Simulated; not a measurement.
**An extra electron or hole in a frame of amorphous poly(ether ketone) (as short chains C41O6H30) from 400 K (154 atoms)**

Does an extra electron or hole in a frame of amorphous poly(ether ketone) (as short chains C41O6H30) from 400 K (154 atoms) stay spread out, or do the atoms trap it?

Method: Kohn-Sham DFT, PBE+D3(BJ), PAW (set soft_2), plane waves.

## 1. The structure

The cell holds 154 atoms: 82 C, 12 O and 60 H. Cell: a = 12.148 Å, b = 12.148 Å, c = 12.148 Å, α = 90.0°, β = 90.0°, γ = 90.0°. 2 poly(ether ketone) chains of 3 units with methyl end groups placed at random, at 1.15 g/cm³; overlaps pushed apart, then 20 ps at 800 K with MMFF94 bonds, angles, torsions, charges and radii (Halgren, J. Comput. Chem. 17, 490 (1996)) in harmonic and 12-6 forms. Snapshot after 30 ps at 400 K and fixed volume.

Limits known from the start: The network of contacts between molecules at the start is that of the classical potential that made the cell, and needn't be the one that DFT or experiment would give. The Brillouin zone is sampled at Γ only, in a cell whose shortest periodic width is 12 Å.

## 2. Single point at the start

The forces at the start show how far the geometry lies from a minimum of this functional.

input.yaml

```yaml
crystal:
  lattice:
    - [12.14846, 0.0, 0.0]
    - [0.0, 12.14846, 0.0]
    - [0.0, 0.0, 12.14846]
  atoms:
    - { symbol: C, position: [0.22127, 0.31486, 0.13059] }
    - { symbol: C, position: [0.28208, 0.27453, 0.23541] }
    - { symbol: C, position: [0.38708, 0.24236, 0.21275] }
    - { symbol: C, position: [0.45385, 0.19714, 0.29926] }
    - { symbol: C, position: [0.4039, 0.18716, 0.40566] }
    - { symbol: C, position: [0.30597, 0.24217, 0.42626] }
    - { symbol: C, position: [0.24364, 0.28858, 0.34584] }
    - { symbol: C, position: [0.4761, 0.14026, 0.49044] }
    - { symbol: O, position: [0.50086, 0.04396, 0.46781] }
    - { symbol: C, position: [0.51399, 0.19522, 0.59332] }
    - { symbol: C, position: [0.5012, 0.30679, 0.61397] }
    - { symbol: C, position: [0.54356, 0.35237, 0.70659] }
    - { symbol: C, position: [0.60897, 0.28978, 0.78284] }
    - { symbol: C, position: [0.64362, 0.18563, 0.7493] }
    - { symbol: C, position: [0.58427, 0.13316, 0.66205] }
    - { symbol: O, position: [0.65981, 0.33243, 0.8845] }
    - { symbol: C, position: [0.62787, 0.43359, 0.9257] }
    - { symbol: C, position: [0.71689, 0.49421, 0.95784] }
    - { symbol: C, position: [0.69828, 0.59602, 0.00789] }
    - { symbol: C, position: [0.5995, 0.64129, 0.03618] }
    - { symbol: C, position: [0.51038, 0.57519, 0.00784] }
    - { symbol: C, position: [0.52409, 0.47275, 0.96003] }
    - { symbol: C, position: [0.57959, 0.75086, 0.08271] }
    - { symbol: O, position: [0.49405, 0.76871, 0.13131] }
    - { symbol: C, position: [0.66293, 0.84219, 0.07355] }
    - { symbol: C, position: [0.67219, 0.91495, 0.15684] }
    - { symbol: C, position: [0.73284, 0.01047, 0.14398] }
    - { symbol: C, position: [0.78888, 0.0245, 0.04896] }
    - { symbol: C, position: [0.77351, 0.96286, 0.95777] }
    - { symbol: C, position: [0.71589, 0.86301, 0.97217] }
    - { symbol: O, position: [0.8472, 0.12458, 0.03987] }
    - { symbol: C, position: [0.94573, 0.12873, 0.9791] }
    [... 116 atom lines left out ...]
    - { symbol: H, position: [0.29202, 0.83999, 0.14568] }
    - { symbol: H, position: [0.03485, 0.67181, 0.30002] }
    - { symbol: H, position: [0.00899, 0.55888, 0.1293] }
    - { symbol: H, position: [0.25466, 0.96403, 0.30074] }
    - { symbol: H, position: [0.33239, 0.83009, 0.33458] }
    - { symbol: H, position: [0.25015, 0.90404, 0.4293] }
kpoints:
  mp_grid: { grid: [1, 1, 1] }
hamiltonian:
  xc: pbe
  dispersion: d3bj
scf:
  occupations: { method: gaussian, width: 0.025 }
output:
  forces: true
```

Run with:

```bash
dft run input.yaml --threads 4 --pin off --max-ram 8192MiB --backend cpu --events-out ev --progress --plain --runs-dir out
```

Numbers of over 12 decimals in the logs are rounded to 6 here.

The program printed:

```text
Engine: dft, aarch64-unknown-linux-gnu
Pseudopotentials: kind: paw
Pseudopotential: C, paw, valence charge 4, recommended cutoff 420 eV (normal), C.paw
Pseudopotential: O, paw, valence charge 6, recommended cutoff 420 eV (normal), O.paw
Pseudopotential: H, paw, valence charge 1, recommended cutoff 420 eV (normal), H.paw
[... 5 lines on functional and potentials left out ...]
Crystal: 154 atoms, lattice volume = 1792.931 Å³
Basis set: ecut = 420 eV, 35033 PW (Γ), exchange–correlation on 180×180×180 points (8 copies of the dense FFT grid, shifted against one another)
Bands: 384, of which v1, the nominal top of the filled ones, is band 230 counted from 1 (229 counted from 0)
Symmetry: 1 space group operations
Space group: P1 (ITA 1), of the structure as read, at distance tolerance 1.2e-4 Å
k-points: 1
[... 7 lines on functional and potentials left out ...]
Initial density: superposition of atomic densities (neutral atoms: chi_scale 0, normalization atom), corrected by the library's trained network
Initial wavefunctions: pseudopotential atomic-orbital guess
Functional: x = pbe(κ = 0.804, μ = 0.219515), c = pbe(β = 0.066725)
SCF iter   1: F=—  HF=-28329.233260 eV  |F-HF|=—  |Δ(HF+E_count)|=         —  Δρ=5.19e-3  dr2=6.05e-1  ethr=1.77e-3  ⟨swp⟩=6.0  Hψ=1762  notcnv=0  defer=58
preconditioner: auto → Resta (q_TF=auto, 2.175 Å⁻¹)  ε∞=2.6  [insulator: Δε(μ)=2.610 eV  Ē_g=15.067 eV  σ=0.025 eV  W_gap=1.00  n_scr=304 (ndim 8)  ℏωp=18.8 eV  f_vac=0.254  D(μ)=0.00/eV (n_scr^D=0)  ε∞_Penn≈2.6]
SCF iter   2: F=—  HF=-28329.130161 eV  |F-HF|=—  |Δ(HF+E_count)|=   1.03e-1  Δρ=2.46e-3  dr2=8.62e-2  ethr=1.31e-4  ⟨swp⟩=2.0  Hψ=669  notcnv=0  defer=148
SCF iter   3: F=—  HF=-28329.133595 eV  |F-HF|=—  |Δ(HF+E_count)|=   3.43e-3  Δρ=1.19e-3  dr2=2.67e-2  ethr=1.87e-5  ⟨swp⟩=2.0  Hψ=467  notcnv=0  defer=30
automatic band count: iteration 3 solves 266 bands in place of 384: the levels show a gap, and the empty bands left out lie too high to hold charge; the band table lists the bands solved (type scf.n_extra_bands for more)
SCF iter   4: F=—  HF=-28329.135189 eV  |F-HF|=—  |Δ(HF+E_count)|=   1.59e-3  Δρ=6.39e-4  dr2=7.47e-3  ethr=5.81e-6  ⟨swp⟩=3.0  Hψ=468  notcnv=0  defer=30
SCF iter   5: F=—  HF=-28329.134528 eV  |F-HF|=—  |Δ(HF+E_count)|=   6.61e-4  Δρ=2.03e-4  dr2=9.05e-4  ethr=1.62e-6  ⟨swp⟩=3.0  Hψ=465  notcnv=0  defer=30
SCF iter   6: F=—  HF=-28329.134533 eV  |F-HF|=—  |Δ(HF+E_count)|=   5.27e-6  Δρ=9.34e-5  dr2=1.64e-4  ethr=1.97e-7  ⟨swp⟩=2.0  Hψ=463  notcnv=0  defer=30
SCF iter   7: F=—  HF=-28329.134576 eV  |F-HF|=—  |Δ(HF+E_count)|=   4.23e-5  Δρ=3.02e-5  dr2=1.85e-5  ethr=3.57e-8  ⟨swp⟩=2.0  Hψ=464  notcnv=0  defer=30
SCF iter   8: F=—  HF=-28329.137410 eV  |F-HF|=—  |Δ(HF+E_count)|=   2.83e-3  Δρ=1.27e-5  dr2=2.95e-6  ethr=4.02e-9  ⟨swp⟩=2.0  Hψ=494  notcnv=0  defer=30
SCF iter   9: F=—  HF=-28329.137410 eV  |F-HF|=—  |Δ(HF+E_count)|=   4.69e-7  Δρ=6.64e-6  dr2=7.77e-7  ethr=6.41e-10  ⟨swp⟩=2.0  Hψ=464  notcnv=0  defer=30
SCF iter  10: F=—  HF=-28329.137410 eV  |F-HF|=—  |Δ(HF+E_count)|=   7.52e-9  Δρ=2.57e-6  dr2=1.18e-7  ethr=1.69e-10  ⟨swp⟩=2.0  Hψ=460  notcnv=0  defer=30
SCF iter  11: F=-28329.137410 eV  HF=-28329.137410 eV  |F-HF|=1.21e-9  |Δ(HF+E_count)|=   1.16e-8  Δρ=8.61e-7  dr2=1.54e-8  ethr=2.17e-11  ⟨swp⟩=4.0  Hψ=905  notcnv=0
SCF 1 converged in 11 iterations: F = -28329.137410 eV  dr2 = 1.54e-8
  greatest PAW one-centre occupation: 0.879 electrons in one spin orbital (limit 2), on the O atom at site 23 (counted from 0), in its partial waves of l = 0
SCF converged after 11 iterations
Free energy (F): -28329.137410 eV
Harris-Foulkes:  -28329.137410 eV  (|F-HF|=1.21e-9)
Internal energy: -28329.137410 eV  (E = F + TS)
E sigma→0 (E₀):  -28329.137410 eV
Fermi energy:    1.381817 eV
--- Per-component energies (eV) ---
  E_band       = -3374.628975
  E_kinetic    = 10336.935103
  E_local      = -33208.685033  (includes V_loc(G=0)·N_el)
  E_nonlocal   = 2931.514007
  E_hartree    = 12125.131605
  E_xc         = -5331.893543
  E_vxc        = -6656.155131  (∫ρ·V_xc dr)
  E_paw        = -10077.228024  (= ΣΔE_a)
  E_vpaw       = -1028.448495  (= ΣTr[D̂ρ^β])
  E_aug_tail   = -0.052174  (compensation charges beyond the density's cutoff)
  E_ewald      = -5094.570019
  E_disp       = -10.289331  (pairwise vdW)
  E_smearing   = -0.000000  (= −TS)
  E_closure    = -0.000000  (closes the sum)
  Σ components = -28329.137410   (vs F -28329.137410, Δ=0.00e0)
--- Forces (eV/Å), atoms counted from 1 ---
  atom   1  C      1.23782122    -2.30103356     1.17306531
  atom   2  C     -1.39453055     2.36610774    -0.51237572
  atom   3  C      1.07559196    -1.60027858     3.35665296
  atom   4  C     -1.97963319     0.12590651    -0.93035493
  atom   5  C      1.97209512     1.96019502    -1.54759546
  atom   6  C      0.08576243    -0.22599083     1.56144566
  atom   7  C      1.45282959    -1.33802487    -2.84586833
  atom   8  C     -0.84999502    -1.38964508     0.04289558
  atom   9  O      0.89151664    -0.33192338     0.65871176
  atom  10  C      0.75472502    -1.30521548    -0.52603009
  atom  11  C     -1.47526372     0.30103717    -0.79213211
  atom  12  C      1.27022361     0.92510195     2.96975267
  atom  13  C      0.93817343     0.83368629     0.13389253
  atom  14  C     -1.46101967    -1.22004570    -0.42847876
[...]
atom 153  H     -0.48500174     0.56594216    -0.45067732
  atom 154  H      0.47008474     0.34019798     0.61412508
  max |Σ_I F_I| component: 1.16e-4 eV/Å
```

Elapsed: 17 s, on 4 threads of Arm Neoverse V2, shared host; peak memory 2.2 GiB; 65 s of CPU time.

The r.m.s. force at the start is 1.0 eV/Å.

## 3. Relaxation

The atoms are relaxed in the fixed cell, aiming at the force tolerance of the input.

input.yaml

```yaml
crystal:
  lattice:
    - [12.14846, 0.0, 0.0]
    - [0.0, 12.14846, 0.0]
    - [0.0, 0.0, 12.14846]
  atoms:
    [... the 154 atom lines of step 2 ...]
kpoints:
  mp_grid: { grid: [1, 1, 1] }
hamiltonian:
  xc: pbe
  dispersion: d3bj
scf:
  occupations: { method: gaussian, width: 0.025 }
output:
  forces: true
relax:
  f_tol: 0.05
  max_steps: 120
```

The program printed:

```text
[...]
Crystal: 154 atoms, lattice volume = 1792.931 Å³
Basis set: ecut = 420 eV, 35033 PW (Γ), exchange–correlation on 180×180×180 points (8 copies of the dense FFT grid, shifted against one another)
Bands: 384, of which v1, the nominal top of the filled ones, is band 230 counted from 1 (229 counted from 0)
Symmetry: 1 space group operations
[...]
k-points: 1
[...]
SCF iter   1: F=—  HF=-28329.233261 eV  |F-HF|=—  |Δ(HF+E_count)|=         —  Δρ=5.19e-3  dr2=6.05e-1  ethr=1.77e-3  ⟨swp⟩=6.0  Hψ=1762  notcnv=0  defer=58
[...]
SCF iter   7: F=-28329.137403 eV  HF=-28329.137406 eV  |F-HF|=3.07e-6  |Δ(HF+E_count)|=   1.98e-5  Δρ=3.03e-5  dr2=1.87e-5  ethr=1.36e-8  ⟨swp⟩=2.0  Hψ=1082  notcnv=0
SCF 1 converged in 7 iterations: F = -28329.137403 eV  dr2 = 1.87e-5
[...]
relax step   1: F+E_penalty+E_count = -28329.13740342 eV  Δ(F+E_penalty+E_count) = +0.000e0 eV  max|allowed force component| = 3.565e0 eV/Å  Δτ_max = 0.0000 Å  (7 SCF iters, dr2 threshold 6.25e-5 eV, accepted)
[...]
relax step   2: F+E_penalty+E_count = -28334.92633371 eV  Δ(F+E_penalty+E_count) = -5.789e0 eV  max|allowed force component| = 2.363e0 eV/Å  Δτ_max = 0.1931 Å  (7 SCF iters, dr2 threshold 1.00e-4 eV, accepted)
[...]
relax step   3: F+E_penalty+E_count = -28336.27466273 eV  Δ(F+E_penalty+E_count) = -1.348e0 eV  max|allowed force component| = 1.297e0 eV/Å  Δτ_max = 0.1940 Å  (7 SCF iters, dr2 threshold 1.00e-4 eV, accepted)
relax step   4: F+E_penalty+E_count = -28336.61125727 eV  Δ(F+E_penalty+E_count) = -3.366e-1 eV  max|allowed force component| = 4.146e-1 eV/Å  Δτ_max = 0.2000 Å  (7 SCF iters, dr2 threshold 1.00e-4 eV, accepted)
relax step   5: F+E_penalty+E_count = -28336.77087817 eV  Δ(F+E_penalty+E_count) = -1.596e-1 eV  max|allowed force component| = 2.802e-1 eV/Å  Δτ_max = 0.1853 Å  (8 SCF iters, dr2 threshold 1.76e-5 eV, accepted)
relax step   6: F+E_penalty+E_count = -28336.85186110 eV  Δ(F+E_penalty+E_count) = -8.098e-2 eV  max|allowed force component| = 2.167e-1 eV/Å  Δτ_max = 0.1951 Å  (8 SCF iters, dr2 threshold 8.03e-6 eV, accepted)
relax step   7: F+E_penalty+E_count = -28336.90940793 eV  Δ(F+E_penalty+E_count) = -5.755e-2 eV  max|allowed force component| = 4.100e-1 eV/Å  Δτ_max = 0.1954 Å  (8 SCF iters, dr2 threshold 2.15e-5 eV, accepted)
relax step   8: F+E_penalty+E_count = -28336.95237856 eV  Δ(F+E_penalty+E_count) = -4.297e-2 eV  max|allowed force component| = 4.636e-1 eV/Å  Δτ_max = 0.1949 Å  (7 SCF iters, dr2 threshold 1.00e-4 eV, accepted)
relax step   9: F+E_penalty+E_count = -28336.99251866 eV  Δ(F+E_penalty+E_count) = -4.014e-2 eV  max|allowed force component| = 4.274e-1 eV/Å  Δτ_max = 0.1951 Å  (7 SCF iters, dr2 threshold 1.00e-4 eV, accepted)
relax step  10: F+E_penalty+E_count = -28337.03875728 eV  Δ(F+E_penalty+E_count) = -4.624e-2 eV  max|allowed force component| = 4.666e-1 eV/Å  Δτ_max = 0.1945 Å  (7 SCF iters, dr2 threshold 1.00e-4 eV, accepted)
relax step  11: F+E_penalty+E_count = -28337.08293863 eV  Δ(F+E_penalty+E_count) = -4.418e-2 eV  max|allowed force component| = 4.730e-1 eV/Å  Δτ_max = 0.1922 Å  (7 SCF iters, dr2 threshold 1.00e-4 eV, accepted)
relax step  12: F+E_penalty+E_count = -28337.12808893 eV  Δ(F+E_penalty+E_count) = -4.515e-2 eV  max|allowed force component| = 5.331e-1 eV/Å  Δτ_max = 0.1943 Å  (7 SCF iters, dr2 threshold 1.00e-4 eV, accepted)
relax step  13: F+E_penalty+E_count = -28337.16132370 eV  Δ(F+E_penalty+E_count) = -3.323e-2 eV  max|allowed force component| = 6.478e-1 eV/Å  Δτ_max = 0.1920 Å  (7 SCF iters, dr2 threshold 1.00e-4 eV, accepted)
relax step  14: F+E_penalty+E_count = -28337.19647232 eV  Δ(F+E_penalty+E_count) = -3.515e-2 eV  max|allowed force component| = 5.294e-1 eV/Å  Δτ_max = 0.1154 Å  (6 SCF iters, dr2 threshold 1.00e-4 eV, accepted)
relax step  15: F+E_penalty+E_count = -28337.24664401 eV  Δ(F+E_penalty+E_count) = -5.017e-2 eV  max|allowed force component| = 3.843e-1 eV/Å  Δτ_max = 0.1902 Å  (6 SCF iters, dr2 threshold 1.00e-4 eV, accepted)
relax step  16: F+E_penalty+E_count = -28337.28154603 eV  Δ(F+E_penalty+E_count) = -3.490e-2 eV  max|allowed force component| = 1.883e-1 eV/Å  Δτ_max = 0.1957 Å  (7 SCF iters, dr2 threshold 7.78e-5 eV, accepted)
relax step  17: F+E_penalty+E_count = -28337.30422292 eV  Δ(F+E_penalty+E_count) = -2.268e-2 eV  max|allowed force component| = 1.977e-1 eV/Å  Δτ_max = 0.1959 Å  (8 SCF iters, dr2 threshold 8.51e-6 eV, accepted)
relax step  18: F+E_penalty+E_count = -28337.31924225 eV  Δ(F+E_penalty+E_count) = -1.502e-2 eV  max|allowed force component| = 2.006e-1 eV/Å  Δτ_max = 0.1693 Å  (8 SCF iters, dr2 threshold 9.39e-6 eV, accepted)
relax step  19: F+E_penalty+E_count = -28337.33353882 eV  Δ(F+E_penalty+E_count) = -1.430e-2 eV  max|allowed force component| = 1.664e-1 eV/Å  Δτ_max = 0.1160 Å  (7 SCF iters, dr2 threshold 4.02e-5 eV, accepted)
relax step  20: F+E_penalty+E_count = -28337.35248904 eV  Δ(F+E_penalty+E_count) = -1.895e-2 eV  max|allowed force component| = 1.887e-1 eV/Å  Δτ_max = 0.1959 Å  (8 SCF iters, dr2 threshold 1.90e-5 eV, accepted)
relax step  21: F+E_penalty+E_count = -28337.36633984 eV  Δ(F+E_penalty+E_count) = -1.385e-2 eV  max|allowed force component| = 1.775e-1 eV/Å  Δτ_max = 0.1439 Å  (7 SCF iters, dr2 threshold 2.45e-5 eV, accepted)
relax step  22: F+E_penalty+E_count = -28337.37715482 eV  Δ(F+E_penalty+E_count) = -1.081e-2 eV  max|allowed force component| = 1.692e-1 eV/Å  Δτ_max = 0.0846 Å  (6 SCF iters, dr2 threshold 2.79e-5 eV, accepted)
relax step  23: F+E_penalty+E_count = -28337.39340434 eV  Δ(F+E_penalty+E_count) = -1.625e-2 eV  max|allowed force component| = 1.489e-1 eV/Å  Δτ_max = 0.1524 Å  (7 SCF iters, dr2 threshold 2.54e-5 eV, accepted)
relax step  24: F+E_penalty+E_count = -28337.40269388 eV  Δ(F+E_penalty+E_count) = -9.290e-3 eV  max|allowed force component| = 1.330e-1 eV/Å  Δτ_max = 0.1533 Å  (8 SCF iters, dr2 threshold 1.72e-5 eV, accepted)
relax step  25: F+E_penalty+E_count = -28337.41155903 eV  Δ(F+E_penalty+E_count) = -8.865e-3 eV  max|allowed force component| = 1.478e-1 eV/Å  Δτ_max = 0.1103 Å  (7 SCF iters, dr2 threshold 1.37e-5 eV, accepted)
relax step  26: F+E_penalty+E_count = -28337.42001798 eV  Δ(F+E_penalty+E_count) = -8.459e-3 eV  max|allowed force component| = 2.249e-1 eV/Å  Δτ_max = 0.0784 Å  (7 SCF iters, dr2 threshold 1.74e-5 eV, accepted)
relax step  27: F+E_penalty+E_count = -28337.42742063 eV  Δ(F+E_penalty+E_count) = -7.403e-3 eV  max|allowed force component| = 3.153e-1 eV/Å  Δτ_max = 0.1074 Å  (6 SCF iters, dr2 threshold 5.06e-5 eV, accepted)
relax step  28: F+E_penalty+E_count = -28337.43301876 eV  Δ(F+E_penalty+E_count) = -5.598e-3 eV  max|allowed force component| = 3.299e-1 eV/Å  Δτ_max = 0.1084 Å  (6 SCF iters, dr2 threshold 9.94e-5 eV, accepted)
relax step  29: F+E_penalty+E_count = -28337.43786217 eV  Δ(F+E_penalty+E_count) = -4.843e-3 eV  max|allowed force component| = 2.204e-1 eV/Å  Δτ_max = 0.0489 Å  (5 SCF iters, dr2 threshold 1.00e-4 eV, accepted)
relax step  30: F+E_penalty+E_count = -28337.44125434 eV  Δ(F+E_penalty+E_count) = -3.392e-3 eV  max|allowed force component| = 7.566e-2 eV/Å  Δτ_max = 0.0471 Å  (6 SCF iters, dr2 threshold 2.17e-5 eV, accepted)
relax step  31: F+E_penalty+E_count = -28337.44392446 eV  Δ(F+E_penalty+E_count) = -2.670e-3 eV  max|allowed force component| = 9.202e-2 eV/Å  Δτ_max = 0.0645 Å  (9 SCF iters, accepted)
relax step  32: F+E_penalty+E_count = -28337.44591777 eV  Δ(F+E_penalty+E_count) = -1.993e-3 eV  max|allowed force component| = 8.095e-2 eV/Å  Δτ_max = 0.1210 Å  (10 SCF iters, accepted)
relax step  33: F+E_penalty+E_count = -28337.44733698 eV  Δ(F+E_penalty+E_count) = -1.419e-3 eV  max|allowed force component| = 3.781e-2 eV/Å  Δτ_max = 0.0237 Å  (6 SCF iters, dr2 threshold 5.07e-6 eV, accepted)
[...]
relax step  34: F+E_penalty+E_count = -28337.44733715 eV  Δ(F+E_penalty+E_count) = -1.664e-7 eV  max|allowed force component| = 3.792e-2 eV/Å  Δτ_max = 0.0000 Å  (4 SCF iters, accepted)
SCF converged after 4 iterations
Free energy (F): -28337.447337 eV
[...]
Internal energy: -28337.447337 eV  (E = F + TS)
E sigma→0 (E₀):  -28337.447337 eV
Fermi energy:    1.273361 eV
[...]
--- Forces (eV/Å), atoms counted from 1 ---
  atom   1  C      0.00259830    -0.00038773     0.00351493
  atom   2  C     -0.00211427     0.00088188    -0.00122995
  atom   3  C      0.00383899     0.00129649     0.00092613
  atom   4  C     -0.00482957    -0.00145231     0.00000034
  atom   5  C     -0.00486626    -0.00823547     0.00523495
  atom   6  C     -0.00327453     0.00428636     0.00016616
  atom   7  C      0.00219930    -0.00170060     0.00031222
  atom   8  C      0.01993436     0.02185653    -0.02128642
  atom   9  O     -0.00486031    -0.00708078     0.00490100
  atom  10  C     -0.01005143     0.00588141     0.00358862
  atom  11  C      0.00023947    -0.00491634     0.00163653
  atom  12  C     -0.00190418    -0.00047144    -0.00490262
  atom  13  C     -0.00121202    -0.00065103    -0.00915078
  atom  14  C      0.00353582     0.00217677     0.00376920
[...]
atom 153  H      0.00273538     0.00000534    -0.00050998
  atom 154  H     -0.00159649    -0.00083111     0.00211981
  max |Σ_I F_I| component: 5.12e-5 eV/Å
--- Relaxed structure (34 steps of the walk, 34 accepted, 0 SCFs on fresh bases) ---
  F+E_penalty+E_count = -28337.44733715 eV   max|allowed force component| = 3.792e-2 eV/Å
  atoms:
    - { symbol: C, position: [0.239561, 0.409451, 0.203296] }
    - { symbol: C, position: [0.310414, 0.344394, 0.281222] }
    - { symbol: C, position: [0.409344, 0.296723, 0.244968] }
    - { symbol: C, position: [0.477078, 0.239258, 0.316984] }
[...]
- { symbol: H, position: [0.161700, 0.967299, 0.370874] }
```

Elapsed: 7.8 min, on 4 threads; peak memory 2.2 GiB; 30 min of CPU time.

The relaxation converged after 34 steps, 8.31 eV below its start, with a largest force component of 0.038 eV/Å.

(Part 1 of 4 ends here.)

[Logs are printed without paths, hosts, clocks, repeated set-up lines and the standing remarks that a program may print on its own settings, such as how far it seeks lower states.]

[Hosts, paths, dates, database ids (printed as entryN), source tags and the programs' standing remarks are cut or masked in the printed files.]

[The MMFF94 radii named for the starting cell were scaled by 0.96; in molecules described by MMFF94, hydrogen bound to N, O or S took a small fixed 12-6 site in their place.]
